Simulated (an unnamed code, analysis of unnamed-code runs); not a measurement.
# A hop of S in MgSc2S4 (Fd-3m), charge 0, part 2 of 2

Wanted: path and barrier of a jump of S in MgSc2S4 (Fd-3m) at charge 0. The case: V_S hop (3.5 Å), in a cell of 56 host atoms with 1 S taken out.

unnamed code; plane-wave PAW DFT, PBEsol; nudged elastic band between two relaxed defect structures.

So far, barrier forward (eV): step 4 (nudged elastic band, charge 0) 1.62.

### 5. Single point at the start point, PBEsol, denser k-mesh

Three single points on a mesh of more k-points (start, top, end) test the sampling. The start is shown; top and end are run alike.

This step: plane-wave PAW DFT, PBEsol; single point of a defect supercell on a structure of the PBEsol path.

File q0.start.mesh/input.yaml:

```yaml
crystal:
  lattice:
    - [10.5807131, 0.0, 0.0]
    - [0.0, 10.5807131, 0.0]
    - [0.0, 0.0, 10.5807131]
  atoms:
    - { symbol: Mg, position: [-0.00020766, 0.00045704, 0.00023762] }
    - { symbol: Mg, position: [0.00133387, 0.4999, 0.49940941] }
[... 1 atom line left out ...]
    - { symbol: Mg, position: [0.50054314, 0.50010879, -0.00120048] }
[... 1 atom line left out ...]
    - { symbol: Mg, position: [0.28447314, 0.71577597, 0.71569738] }
    - { symbol: Mg, position: [0.74799713, 0.25234187, 0.74967412] }
[... 4 atom lines left out ...]
    - { symbol: Sc, position: [0.62831028, 0.62943889, 0.6289915] }
    - { symbol: Sc, position: [0.37099697, 0.37109764, 0.62819638] }
[... 4 atom lines left out ...]
    - { symbol: Sc, position: [0.37110802, 0.62825666, 0.37072317] }
[... 4 atom lines left out ...]
    - { symbol: Sc, position: [0.6225451, 0.37873982, 0.3785808] }
[... 4 atom lines left out ...]
    - { symbol: S, position: [0.36579004, 0.36732122, 0.86783749] }
[... 10 atom lines left out ...]
    - { symbol: S, position: [0.61140627, 0.62120246, 0.38864754] }
    - { symbol: S, position: [0.37957396, 0.38853369, 0.38832154] }
[... 10 atom lines left out ...]
    - { symbol: S, position: [0.63378652, 0.63476911, 0.86779823] }
[... 2 atom lines left out ...]
    - { symbol: S, position: [0.61131971, 0.38898535, 0.62088279] }
    - { symbol: S, position: [0.61622563, 0.88468052, 0.11849291] }
basis:
  ecutwfc: 420
  xc_grid: 2
hamiltonian:
  xc: pbesol
kpoints:
  mp_grid: { grid: [2, 2, 2], shift: [0.5, 0.5, 0.5] }
scf:
  occupations: { method: fixed }
  max_iter: 150
output:
  forces: true
  eigenvalues: true
checkpoint:
  write: "../q0.start.mesh.run"
  compress: false
  write_wavefunctions: false
  write_every: 100000
```

Launch:

```
$ dft run input.yaml --threads 32 --pin off --max-ram 84787MiB --backend cuda --events-out ev --progress --plain --runs-dir out --max-vram 78GiB
```

Numbers of over 12 decimals in the logs are rounded to 6 here.

Output:

```text
[...]
Crystal: 55 atoms, lattice volume = 1184.527 Å³
Basis set: ecut = 420 eV, 23031 PW (Γ), exchange–correlation on 144×144×144 points (8 copies of the dense FFT grid, shifted against one another)
Bands: 276, of which v1, the nominal top of the filled ones, is band 221 counted from 1 (220 counted from 0)
[...]
SCF iter   1: F=—  HF=-76608.295117 eV  |F-HF|=—  |Δ(HF+E_count)|=         —  Δρ=4.86e-3  dr2=6.28e-1  ethr=1.77e-3  ⟨swp⟩=5.0  Hψ=3623  notcnv=0  defer=208
[...]
SCF iter   2: F=—  HF=-76608.156354 eV  |F-HF|=—  |Δ(HF+E_count)|=   1.39e-1  Δρ=2.19e-3  dr2=1.05e-1  ethr=1.42e-4  ⟨swp⟩=3.0  Hψ=1771  notcnv=0  defer=211
[...]
automatic band count: iteration 3 solves 256 bands in place of 276: the levels show a gap, and the empty bands left out lie too high to hold charge; the band table lists the bands solved (type scf.n_e [...]
[...]
SCF iter   8: F=—  HF=-76608.131010 eV  |F-HF|=—  |Δ(HF+E_count)|=   1.94e-6  Δρ=3.49e-6  dr2=3.25e-7  ethr=8.33e-10  ⟨swp⟩=2.0  Hψ=1284  notcnv=0  defer=116
SCF iter   9: F=-76608.131010 eV  HF=-76608.131010 eV  |F-HF|=3.57e-8  |Δ(HF+E_count)|=   1.98e-7  Δρ=1.67e-6  dr2=6.20e-8  ethr=2.26e-11  ⟨swp⟩=14.0  Hψ=4981  notcnv=0
SCF 1 converged in 9 iterations: F = -76608.131010 eV  dr2 = 6.20e-8
[...]
SCF converged after 9 iterations
[...]
```

Wall time 1.6 s (1 × NVIDIA GB200 with 32 threads of Arm Neoverse V2, shared host); peak memory 1.2 GiB.

The column dr2 measures how far the density is from self-consistency, as an energy; F and HF (Harris–Foulkes) agree once it is small.

Read from the output:

```yaml
free_energy: -76608.1310 eV
```

### 6. Barrier from single points, PBEsol, denser k-mesh

Analysis of the runs above: barrier from PBEsol single points on the PBEsol path.

It gives:

```yaml
barrier_forward: 1.634 eV
barrier_backward: 1.634 eV
end_less_start: 3.46e-4 eV
```

This gives 1.634 eV against the band's 1.624 eV (backward 1.634 against 1.624 eV). This mesh holds only the band's own point and its sign variants, so it tests the average over those and no finer sampling.

### 7. Single point at the top of the path, PBEsol

A single point at the top of the band gives the levels near the gap and the populations there.

This step: plane-wave PAW DFT, PBEsol; single point of a defect supercell on a structure of the PBEsol path.

File q0.top.probe/input.yaml:

```yaml
crystal:
  lattice:
    - [10.5807131, 0.0, 0.0]
    - [0.0, 10.5807131, 0.0]
    - [0.0, 0.0, 10.5807131]
  atoms:
    - { symbol: Mg, position: [0.00056802, 0.00140946, 0.03731613] }
    - { symbol: Mg, position: [-0.00042671, 0.50056771, 0.49015208] }
[... 1 atom line left out ...]
    - { symbol: Mg, position: [0.49984746, 0.50069082, -0.02086117] }
[... 7 atom lines left out ...]
    - { symbol: Sc, position: [0.65879176, 0.65963866, 0.61412654] }
    - { symbol: Sc, position: [0.34110235, 0.34194897, 0.61341772] }
[... 4 atom lines left out ...]
    - { symbol: Sc, position: [0.38754702, 0.61232985, 0.37492561] }
[... 4 atom lines left out ...]
    - { symbol: Sc, position: [0.61149109, 0.38838599, 0.37493242] }
[... 4 atom lines left out ...]
    - { symbol: S, position: [0.35934817, 0.36019418, 0.85545114] }
[... 3 atom lines left out ...]
    - { symbol: S, position: [0.35885414, 0.1135398, 0.63373024] }
[... 6 atom lines left out ...]
    - { symbol: S, position: [0.63028562, 0.63112479, 0.3710525] }
    - { symbol: S, position: [0.36833499, 0.36918276, 0.37242849] }
[... 3 atom lines left out ...]
    - { symbol: S, position: [0.11269115, 0.35969714, 0.63372997] }
[... 6 atom lines left out ...]
    - { symbol: S, position: [0.64041898, 0.64126507, 0.85541491] }
[... 2 atom lines left out ...]
    - { symbol: S, position: [0.49975572, 0.50059311, 0.58631639] }
    - { symbol: S, position: [0.6238691, 0.89309689, 0.11447025] }
basis:
  ecutwfc: 420
  xc_grid: 2
hamiltonian:
  xc: pbesol
kpoints:
  mp_grid: { grid: [1, 1, 1], shift: [0.25, 0.25, 0.25] }
scf:
  occupations: { method: fixed }
  max_iter: 150
output:
  forces: true
  eigenvalues: true
  eigenstates: { localisation: true }
  populations: true
  write_density: true
  write_potential: true
  volumetric_format: npy
  elf: true
checkpoint:
  write: "../q0.top.probe.run"
  compress: false
  write_wavefunctions: false
  write_every: 100000
```

Output:

```text
Warning: the atoms were moved onto the symmetric positions of the space group found under crystal.symmetry.tolerance 1.0e-5 (fractional; no operation is sought that the atoms, as they stand in a round [...]
[...]
SCF 1 converged in 12 iterations: F = -76606.507972 eV  dr2 = 3.07e-8
[...]
SCF converged after 12 iterations
[...]
--- Band table (eV) ---
[...]
--- Löwdin populations: 55 sites ---
[...]
spilling = 0.005471 (of n_electrons = 442.000000)
[...]
```

The job ended after 1.7 s (1 × NVIDIA GB200 with 32 threads; peak memory 1.4 GiB; 7.2 s of CPU time).

Numbers from this step:

```
free energy : -76606.5080 eV
```

States next to the filling edge at the first k-point, on the run's own zero (eigenstates.tsv). The participation number counts the atoms that a state is spread over, of 55; bands count from 0.

| spin | band | energy (eV) | occupation | participation | largest share on | share |
| --- | --- | --- | --- | --- | --- | --- |
| both | 215 | 5.243 | 2.00 | 29.7 | S40 | 0.06 |
| both | 216 | 5.364 | 2.00 | 22.6 | S51 | 0.08 |
| both | 217 | 5.461 | 2.00 | 31.0 | S43 | 0.07 |
| both | 218 | 5.556 | 2.00 | 28.9 | S39 | 0.07 |
| both | 219 | 5.766 | 2.00 | 9.8 | S54 | 0.25 |
| both | 220 | 7.653 | 2.00 | 28.2 | Sc16 | 0.08 |
| both | 221 | 7.702 | 0.00 | 33.4 | Sc16 | 0.06 |
| both | 222 | 7.714 | 0.00 | 27.7 | Sc18 | 0.07 |
| both | 223 | 7.860 | 0.00 | 17.2 | Sc18 | 0.14 |
| both | 224 | 7.979 | 0.00 | 31.4 | Sc14 | 0.05 |
| both | 225 | 8.005 | 0.00 | 28.0 | Sc9 | 0.06 |

Under PBEsol at one point at (¼, ¼, ¼), the highest filled state is spread over 28 of 55 atoms, and the lowest empty one, 0.05 eV above it, is spread over 33 of 55 atoms.

The distance between the highest filled and the lowest empty level goes from 0.68 eV at the start to 0.05 eV at the top.

### 8. Results

- barrier forward: 1.62 eV (in doubt, see below)
- barrier backward: 1.62 eV
- end less start: 0.00 eV
- hop length: 3.35 Å
- band iterations, as the log counts them: 20
- barrier from single points, PBEsol, denser k-mesh: 1.63 eV (in doubt, see below)

In words: The top of the band lies 1.62 eV above the start and 1.62 eV above the end, which are alike in energy and neighbours. In at least one step between neighbouring images a covalent bond changes partner or an atom goes far. The images sample such a step coarsely, so the top may lie higher. At the top filled and empty levels lie only 0.05 eV apart, so levels nearly cross there, and the barrier leans on occupations and spin. The order of the top as a saddle was not checked for all atoms, so a bent path could be lower. Keep in mind: one k-point off the zone centre stands for the whole zone.

[Logs are printed without paths, hosts, clocks, repeated set-up lines and the standing remarks that a program may print on its own settings, such as how far it seeks lower states.]

[Hosts, paths, dates, database ids (printed as entryN), source tags and the programs' standing remarks are cut or masked in the printed files.]
